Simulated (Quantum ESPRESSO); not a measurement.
# Bands by layer and vacuum level of the (100) face of wurtzite CdS (20-atom slab), part 4 of 5

Aim: the bands that angle-resolved photoemission would see on the (100) face of wurtzite CdS (20-atom slab), and the vacuum level. Spin–orbit coupling is left out of the bands unless a step names it.

Quantum ESPRESSO 7.5; DFT, PBEsol, plane waves, ultrasoft GBRV pseudopotentials, scalar-relativistic.

So far, gap on the k-mesh (eV): step 2 (self-consistent run) 1.24.

## Step 5: Bands by layer

The bands are solved at chosen points on the fixed potential, and their plane-wave coefficients give each state's share by layer.

Contents of bands.in:

```
&control
  calculation = 'bands'
  prefix = 'pes'
  outdir = './tmp'
  pseudo_dir = './pp'
  verbosity = 'high'
/
&system
  ibrav = 0
  nat = 20
  ntyp = 2
  ecutwfc = 40.0
  ecutrho = 200.0
  occupations = 'smearing'
  nbnd = 117
  smearing = 'fd'
  degauss = 0.00147
/
&electrons
  conv_thr = 1.2e-07
  mixing_beta = 0.3
  electron_maxstep = 120
  mixing_mode = 'local-TF'
  diago_full_acc = .true.
/
ATOMIC_SPECIES
Cd 112.4140 cd_pbesol_v1.uspp.F.UPF
S 32.0600 s_pbesol_v1.4.uspp.F.UPF
CELL_PARAMETERS angstrom
 4.149999760 0.000000000 0.000000000
 0.000000000 6.736997560 0.000000000
 0.000000000 0.000000000 28.574022390
ATOMIC_POSITIONS crystal
Cd 1.000000000 0.451663320 0.750666650
S 1.000000000 0.111339320 0.776290920
Cd 0.500000000 0.013981980 0.732951330
S 0.500000000 0.629495690 0.728022580
Cd 0.500000000 0.496243200 0.644309920
S 0.500000000 0.121959260 0.646673970
Cd 1.000000000 0.000000000 0.604815640
S 1.000000000 0.625000000 0.604815640
Cd 1.000000000 0.500000000 0.520963130
S 1.000000000 0.125000000 0.520963130
Cd 0.500000000 0.000000000 0.479036870
S 0.500000000 0.625000000 0.479036870
Cd 0.500000000 0.500000000 0.395184360
S 0.500000000 0.125000000 0.395184360
Cd 1.000000000 -0.003756800 0.355690080
S 1.000000000 0.621959260 0.353326030
Cd 1.000000000 0.513981980 0.267048670
S 1.000000000 0.129495690 0.271977420
Cd 0.500000000 -0.048336680 0.249333350
S 0.500000000 0.611339320 0.223709080
K_POINTS crystal
36
 0.50000000 0.00000000 0.00000000 1
 0.45833333 0.00000000 0.00000000 1
 0.41666667 0.00000000 0.00000000 1
 0.37500000 0.00000000 0.00000000 1
 0.33333333 0.00000000 0.00000000 1
 0.29166667 0.00000000 0.00000000 1
 ! [... 28 more points ...]
 0.50000000 0.16666667 0.00000000 1
 0.50000000 0.08333333 0.00000000 1
```

Launch:

```sh
> OMP_NUM_THREADS=1 mpirun -n 8 pw.x -nk 8 -in bands.in > bands.out
```

What it wrote:

```text
[banner, memory and clock lines left out]
Program PWSCF v.7.5 starts

          URL

     Atomic positions and unit cell read from directory:
     ./tmp/pes.save/

     Message from routine setup:
     using ibrav=0 with symmetry is DISCOURAGED, use correct ibrav instead

     G-vector sticks info

     bravais-lattice index     =            0
     lattice parameter (alat)  =       7.8424  a.u.
     unit-cell volume          =    5391.1628 (a.u.)^3
     number of atoms/cell      =           20
     number of atomic types    =            2
     number of electrons       =       180.00
     number of Kohn-Sham states=          117
     kinetic-energy cutoff     =      40.0000  Ry
     charge density cutoff     =     200.0000  Ry
     Exchange-correlation= SLA  PW   PSX  PSC
                           (   1   4  10   8   0   0   0)

     celldm(1)=   7.842363  celldm(2)=   0.000000  celldm(3)=   0.000000
     celldm(4)=   0.000000  celldm(5)=   0.000000  celldm(6)=   0.000000

     crystal axes: (cart. coord. in units of alat)
               a(1) = (   1.000000   0.000000   0.000000 )
               a(2) = (   0.000000   1.623373   0.000000 )
               a(3) = (   0.000000   0.000000   6.885307 )

     reciprocal axes: (cart. coord. in units 2 pi/alat)
               b(1) = (  1.000000  0.000000  0.000000 )
               b(2) = (  0.000000  0.616001  0.000000 )
               b(3) = (  0.000000  0.000000  0.145237 )

     PseudoPot. # 1 for Cd read from file:
     ./pp/cd_pbesol_v1.uspp.F.UPF
     Pseudo is Ultrasoft + core correction, Zval = 12.0
     Generated by new atomic code, or converted to UPF format
     Using radial grid of  889 points,  6 beta functions with:
                l(1) =   0
                l(2) =   0
                l(3) =   1
                l(4) =   1
                l(5) =   2
                l(6) =   2
     Q(r) pseudized with  6 coefficients,  rinner =    1.000   1.000   1.000
                                                       1.000   1.000

     PseudoPot. # 2 for S  read from file:
     ./pp/s_pbesol_v1.4.uspp.F.UPF
     Pseudo is Ultrasoft + core correction, Zval =  6.0
     Generated by new atomic code, or converted to UPF format
     Using radial grid of  907 points,  6 beta functions with:
                l(1) =   0
                l(2) =   0
                l(3) =   1
                l(4) =   1
                l(5) =   2
                l(6) =   2
     Q(r) pseudized with  8 coefficients,  rinner =    1.300   1.300   1.300
                                                       1.300   1.300

     atomic species   valence    mass     pseudopotential
     Cd               12.00   112.41400     Cd( 1.00)
     S                 6.00    32.06000     S ( 1.00)

      4 Sym. Ops. (no inversion) found ( 2 have fractional translation)

                                    s                        frac. trans.

      isym =  1     identity

 cryst.   s( 1) = (     1          0          0      )
                  (     0          1          0      )
                  (     0          0          1      )

 cart.    s( 1) = (  1.0000000  0.0000000  0.0000000 )
                  (  0.0000000  1.0000000  0.0000000 )
                  (  0.0000000  0.0000000  1.0000000 )

      isym =  2     180 deg rotation - cart. axis [0,1,0]

 cryst.   s( 2) = (    -1          0          0      )    f =(  0.5000000 )
                  (     0          1          0      )       (  0.5000000 )
                  (     0          0         -1      )       (  0.0000000 )

 cart.    s( 2) = ( -1.0000000  0.0000000  0.0000000 )    f =(  0.5000000 )
                  (  0.0000000  1.0000000  0.0000000 )       (  0.8116865 )
                  (  0.0000000  0.0000000 -1.0000000 )       (  0.0000000 )

      isym =  3     inv. 180 deg rotation - cart. axis [0,0,1]

 cryst.   s( 3) = (     1          0          0      )    f =(  0.5000000 )
                  (     0          1          0      )       (  0.5000000 )
                  (     0          0         -1      )       (  0.0000000 )

 cart.    s( 3) = (  1.0000000  0.0000000  0.0000000 )    f =(  0.5000000 )
                  (  0.0000000  1.0000000  0.0000000 )       (  0.8116865 )
                  (  0.0000000  0.0000000 -1.0000000 )       (  0.0000000 )

      isym =  4     inv. 180 deg rotation - cart. axis [1,0,0]

 cryst.   s( 4) = (    -1          0          0      )
                  (     0          1          0      )
                  (     0          0          1      )

 cart.    s( 4) = ( -1.0000000  0.0000000  0.0000000 )
                  (  0.0000000  1.0000000  0.0000000 )
                  (  0.0000000  0.0000000  1.0000000 )

   Cartesian axes

     site n.     atom                  positions (alat units)
         1        Cd     tau(   1) = (   1.0000000   0.7332180   5.1685703  )
         2        S      tau(   2) = (   1.0000000   0.1807452   5.3450013  )
         3        Cd     tau(   3) = (   0.5000000   0.0226980   5.0465949  )
         4        S      tau(   4) = (   0.5000000   1.0219063   5.0126590  )
         5        Cd     tau(   5) = (   0.5000000   0.8055878   4.4362716  )
         6        S      tau(   6) = (   0.5000000   0.1979854   4.4525488  )
         7        Cd     tau(   7) = (   1.0000000   0.0000000   4.1643414  )
         8        S      tau(   8) = (   1.0000000   1.0146081   4.1643414  )
         9        Cd     tau(   9) = (   1.0000000   0.8116865   3.5869911  )
        10        S      tau(  10) = (   1.0000000   0.2029216   3.5869911  )
        11        Cd     tau(  11) = (   0.5000000   0.0000000   3.2983159  )
        12        S      tau(  12) = (   0.5000000   1.0146081   3.2983159  )
        13        Cd     tau(  13) = (   0.5000000   0.8116865   2.7209656  )
        14        S      tau(  14) = (   0.5000000   0.2029216   2.7209656  )
        15        Cd     tau(  15) = (   1.0000000  -0.0060987   2.4490354  )
        16        S      tau(  16) = (   1.0000000   1.0096719   2.4327582  )
        17        Cd     tau(  17) = (   1.0000000   0.8343845   1.8387121  )
        18        S      tau(  18) = (   1.0000000   0.2102198   1.8726480  )
        19        Cd     tau(  19) = (   0.5000000  -0.0784685   1.7167367  )
        20        S      tau(  20) = (   0.5000000   0.9924317   1.5403057  )

   Crystallographic axes

     site n.     atom                  positions (cryst. coord.)
         1        Cd     tau(   1) = (  1.0000000  0.4516633  0.7506666  )
         2        S      tau(   2) = (  1.0000000  0.1113393  0.7762909  )
         3        Cd     tau(   3) = (  0.5000000  0.0139820  0.7329513  )
         4        S      tau(   4) = (  0.5000000  0.6294957  0.7280226  )
[...]
k(   12) = (   0.0416667   0.0000000   0.0000000), wk =   0.0555556
        k(   13) = (   0.0000000   0.0000000   0.0000000), wk =   0.0555556
        k(   14) = (   0.0000000   0.0513334   0.0000000), wk =   0.0555556
        k(   15) = (   0.0000000   0.1026669   0.0000000), wk =   0.0555556
        k(   16) = (   0.0000000   0.1540003   0.0000000), wk =   0.0555556
[...]
cryst. coord.
[...]
k(   29) = (   0.4166667   0.5000000   0.0000000), wk =   0.0555556
        k(   30) = (   0.4583333   0.5000000   0.0000000), wk =   0.0555556
        k(   31) = (   0.5000000   0.5000000   0.0000000), wk =   0.0555556
        k(   32) = (   0.5000000   0.4166667   0.0000000), wk =   0.0555556
        k(   33) = (   0.5000000   0.3333333   0.0000000), wk =   0.0555556
        k(   34) = (   0.5000000   0.2500000   0.0000000), wk =   0.0555556
        k(   35) = (   0.5000000   0.1666667   0.0000000), wk =   0.0555556
        k(   36) = (   0.5000000   0.0833333   0.0000000), wk =   0.0555556

     Dense  grid:   257629 G-vectors     FFT dimensions: (  36,  60, 243)

     Smooth grid:   184201 G-vectors     FFT dimensions: (  32,  54, 225)

     Dynamical RAM for                 wfc:      41.12 MB

     Dynamical RAM for     wfc (w. buffer):      41.12 MB

     Dynamical RAM for           str. fact:       7.86 MB

     Dynamical RAM for           local pot:       0.00 MB

     Dynamical RAM for          nlocal pot:     126.51 MB

     Dynamical RAM for                qrad:       2.27 MB

     Dynamical RAM for          rho,v,vnew:      23.81 MB

     Dynamical RAM for           G-vectors:      16.15 MB

     Dynamical RAM for          h,s,v(r/c):       2.51 MB

     Dynamical RAM for          <psi|beta>:       0.64 MB

     Dynamical RAM for                 psi:      82.23 MB

     Dynamical RAM for                hpsi:      82.23 MB

     Dynamical RAM for                spsi:      82.23 MB

     Dynamical RAM for      wfcinit/wfcrot:      82.55 MB

     Dynamical RAM for           addusdens:      99.75 MB

     Check: negative core charge=   -0.000001

     The potential is recalculated from file :
     ./tmp/pes.save/charge-density

     negative rho (up, down):  2.076E-01 0.000E+00
     Starting wfcs are  130 randomized atomic wfcs

     Band Structure Calculation
     Davidson diagonalization with overlap

     Computing kpt #:     1  of     5 on this pool
     c_bands:  1 eigenvalues not converged

     Computing kpt #:     2  of     5 on this pool
     c_bands:  1 eigenvalues not converged

     Computing kpt #:     3  of     5 on this pool
     c_bands:  1 eigenvalues not converged

     Computing kpt #:     4  of     5 on this pool

     Computing kpt #:     5  of     5 on this pool

     ethr =  6.67E-11,  avg # of iterations =102.4

     End of band structure calculation

          k = 0.5000 0.0000 0.0000 ( 23064 PWs)   bands (ev):

   -10.8994 -10.8994 -10.8489 -10.8489 -10.6858 -10.6858 -10.6479 -10.6479
   -10.2120 -10.2120  -6.5145  -6.5145  -6.5008  -6.5008  -6.4639  -6.4639
    -6.4437  -6.4437  -6.4264  -6.4264  -6.3667  -6.3667  -6.3450  -6.3450
    -6.3337  -6.3337  -6.2783  -6.2783  -6.2578  -6.2578  -6.2462  -6.2462
    -6.2192  -6.2192  -6.1889  -6.1889  -6.1597  -6.1597  -6.1205  -6.1205
    -6.0761  -6.0761  -6.0363  -6.0363  -6.0208  -6.0208  -5.9090  -5.9090
    -5.8994  -5.8994  -5.8202  -5.8202  -5.7362  -5.7362  -5.5857  -5.5857
    -5.4646  -5.4646  -5.4376  -5.4376  -3.0092  -3.0092  -2.8835  -2.8835
    -2.7040  -2.7040  -2.3292  -2.3292  -2.0847  -2.0847  -1.6443  -1.6443
    -1.4781  -1.4781  -1.2386  -1.2386  -0.8634  -0.8634  -0.4802  -0.4802
    -0.2905  -0.2905  -0.2043  -0.2043  -0.0409  -0.0409   0.2429   0.2429
     0.4084   0.4084   4.7303   4.7303   4.9336   4.9336   5.1200   5.1200
     5.3184   5.3184   5.3790   5.3790   5.8659   5.8659   5.9913   5.9913
     7.0391   7.0391   7.1601   7.1601   7.3020   7.3020   7.7899   7.7899
     7.9110   7.9110   8.0562   8.0562   8.8271

          k = 0.4583 0.0000 0.0000 ( 23108 PWs)   bands (ev):

   -10.9085 -10.9066 -10.8610 -10.8382 -10.6937 -10.6806 -10.6487 -10.6487
   -10.2135 -10.2135  -6.5233  -6.5221  -6.4998  -6.4975  -6.4675  -6.4607
[...]
7.9011   7.9106   8.0875   8.0916   8.6657

          k = 0.4167 0.0000 0.0000 ( 23100 PWs)   bands (ev):

[...]
7.9078   7.9423   8.0928   8.1920   8.5166

          k = 0.3750 0.0000 0.0000 ( 23084 PWs)   bands (ev):

[...]
7.8983   7.9810   8.0108   8.2544   8.4081

          k = 0.3333 0.0000 0.0000 ( 23048 PWs)   bands (ev):

[...]
7.8558   7.9785   8.0133   8.1709   8.3794

          k = 0.2917 0.0000 0.0000 ( 23042 PWs)   bands (ev):

[...]
7.8215   7.9996   8.0156   8.1235   8.2922

          k = 0.2500 0.0000 0.0000 ( 23028 PWs)   bands (ev):

[...]
7.7542   7.9741   8.0346   8.1670   8.1725

          k = 0.2083 0.0000 0.0000 ( 22994 PWs)   bands (ev):

[...]
7.8068   7.9442   7.9606   8.0823   8.1549

          k = 0.1667 0.0000 0.0000 ( 23012 PWs)   bands (ev):

[...]
7.8224   7.8800   7.9038   8.0735   8.0944

          k = 0.1250 0.0000 0.0000 ( 22986 PWs)   bands (ev):

[...]
7.7642   7.8332   7.9193   8.0158   8.0688

          k = 0.0833 0.0000 0.0000 ( 22941 PWs)   bands (ev):

[...]
7.7791   7.8296   7.9415   7.9799   8.0411

          k = 0.0417 0.0000 0.0000 ( 22957 PWs)   bands (ev):

[...]
7.8384   7.8655   7.9150   8.0566   8.1295

          k = 0.0000 0.0000 0.0000 ( 22975 PWs)   bands (ev):

[...]
7.8301   7.8601   7.9295   8.0649   8.2727

          k = 0.0000 0.0513 0.0000 ( 22927 PWs)   bands (ev):

[...]
7.7682   7.8563   7.9676   8.0519   8.1877

          k = 0.0000 0.1027 0.0000 ( 22979 PWs)   bands (ev):

[...]
7.6181   7.9291   7.9345   7.9800   8.0790

          k = 0.0000 0.1540 0.0000 ( 23032 PWs)   bands (ev):

[...]
7.6717   7.7230   7.7985   8.0286   8.0521

[...]
k = 0.4167 0.3080 0.0000 ( 23032 PWs)   bands (ev):

[...]
7.9785   7.9785   8.1958   8.1958   8.4985

          k = 0.4583 0.3080 0.0000 ( 23024 PWs)   bands (ev):

[...]
8.0419   8.0419   8.2564   8.2564   8.6773

          k = 0.5000 0.3080 0.0000 ( 23024 PWs)   bands (ev):

[...]
8.0503   8.0503   8.2910   8.2910   8.7376

          k = 0.5000 0.2567 0.0000 ( 23018 PWs)   bands (ev):

[...]
8.0828   8.0828   8.2853   8.2853   8.6890

          k = 0.5000 0.2053 0.0000 ( 23086 PWs)   bands (ev):

[...]
8.0158   8.0158   8.2862   8.2862   8.5851

          k = 0.5000 0.1540 0.0000 ( 23068 PWs)   bands (ev):

[...]
7.9499   7.9499   8.2042   8.2042   8.5282

          k = 0.5000 0.1027 0.0000 ( 23060 PWs)   bands (ev):

[...]
7.9339   7.9339   8.0972   8.0972   8.5370

          k = 0.5000 0.0513 0.0000 ( 23070 PWs)   bands (ev):

[...]
-5.8970  -5.8970  -5.8169  -5.8169  -5.7367  -5.7367  -5.5897  -5.5897
    -5.4710  -5.4710  -5.4423  -5.4423  -3.0309  -3.0309  -2.9033  -2.9033
    -2.7073  -2.7073  -2.3645  -2.3645  -2.1429  -2.1429  -1.5676  -1.5676
    -1.4111  -1.4111  -1.2167  -1.2167  -0.8454  -0.8454  -0.4573  -0.4573
    -0.2513  -0.2513  -0.1702  -0.1702  -0.0629  -0.0629   0.2241   0.2241
     0.4010   0.4010   4.6435   4.6435   4.9276   4.9276   5.0514   5.0514
     5.3419   5.3419   5.4268   5.4268   5.8906   5.8906   6.0842   6.0842
     6.9758   6.9758   7.1167   7.1167   7.2103   7.2103   7.8045   7.8045
     7.9434   7.9434   8.0489   8.0489   8.6668

     XML data file, pseudopotentials, collected wavefunctions

                                        0.00s GPU  (     587 calls)
```

It took 5.6 min on 8 MPI ranks of AMD EPYC 9B45 (Zen 5), shared host; 45 min of CPU time.

A(k,E), total over k along the path and E. Zero: valence-band maximum.

Ten even steps from '_' (0.3 eV⁻¹) to '@' (16.3 eV⁻¹), each cell a mean:
```
__________............::::::::----------::..__________________......______
______________..................::....____________________________________
__________________..............__________________________________________
____________________....__..______________________________________________
__________________________________________________________________________
__________________________________________________________________________
__________________....::::::::....________________________________________
______....::--==++++********++++++======--::::......______________________
----====++++++====++++++++++****************++====------::::::::----------
++++++==========++++++====++++++++##%%%%%%%%@@@@@@@@@@@@@@@@@@%%######**++
================--------------======--====++++++++++****######%%##++======
----------==========--::::::::----::......::::--------::::------==++==----
========++++====--::::::::::::::..::----------::::......________..::======
----======----::::::::::::::......--::::::----------..______________..::--
------------::::::............::--::::::::::::----====--::......::--====--
==========----::::::::::::::----::::::::::::::::::--==++**********++======
..................::::::::::..______________________....::--------::::::..
__________________________________________________________________________
__________________________________________________________________________
__________________________________________________________________________
....................______________________________........................
########********************++++============++++++****####%%%%%%%%%%%%####
```
Columns: k along the path (Å⁻¹) from 0 to 2.45 (not evenly spaced); rows upwards: E (eV) from -6.93 to 3.03.

A(k,E), top over k along the path and E. Zero: valence-band maximum.

Ten even steps from '0' (0.06 eV⁻¹) to '9' (3.77 eV⁻¹), each cell a mean:
```
0000011111111112233321000000000010000
0000000111111112211000000000000000000
0000000001111111000000000000000000000
0000000000000100000000000000000000000
0000000000000000000000000000000000000
0000000000000000000000000000000000000
0000000001133322111000000000000000000
0001123456655566655553322110000000000
4445555544443444555556554444433344444
4444433333334444456666677788999876544
5543323233333333332233344445555654455
2222233343322222221111222221111123322
3333444322111122123333321100000001233
3333332222222211122222333310000000123
2222222221111112221222223444211123332
4433222211122221111111111234566654444
1100000001111100000000000000111111111
0000000000000000000000000000000000000
0000000000000000000000000000000000000
0000000000000000000000000000000000000
2222111111111110000000011111111111222
9998887777777777666666777889999999999
```
Columns: k along the path (Å⁻¹) from 0 to 2.45 (not evenly spaced); rows upwards: E (eV) from -6.93 to 3.03.

A(k,E), middle over k along the path and E. Zero: valence-band maximum.

Ten even steps from '0' (0.06 eV⁻¹) to '9' (4.32 eV⁻¹), each cell a mean:
```
0000011011111223433321000000000111000
0000000100011111110000000000000000000
0000000011000001000000000000000000000
0000000000100100000000000000000000000
0000000000000000000000000000000000000
0000000000000000000000000000000000000
0000000000111110000000000000000000000
0000112333445544322211100000000000000
2223333334444555666655432211111111122
6543333455444455678888999999888666666
3344544333333333444455444556777874333
3333334443332233321111233333344456433
5544444432222221113332221111100012555
2333332222222111122222333210000000122
4333322211111112311111222332211112344
3444443332222234222333333445555554333
2211111122222211100000000112233333222
0000000000000000000000000000000000000
0000000000000000000000000000000000000
0000000000000000000000000000000000000
0000000000000000000000000000000000000
5555444443334332211112223344556655555
```
Columns: k along the path (Å⁻¹) from 0 to 2.45 (not evenly spaced); rows upwards: E (eV) from -6.93 to 3.03.

[end of part 4 of 5]

[Logs are printed without paths, hosts, clocks, repeated set-up lines and the standing remarks that a program may print on its own settings, such as how far it seeks lower states.]

[Hosts, paths, dates, database ids (printed as entryN), source tags and the programs' standing remarks are cut or masked in the printed files.]

[Maps of the electrostatic potential energy from the unnamed code leave out the sawtooth potential of an applied field or a dipole correction, so their vacuum need not be flat; work functions include it.]
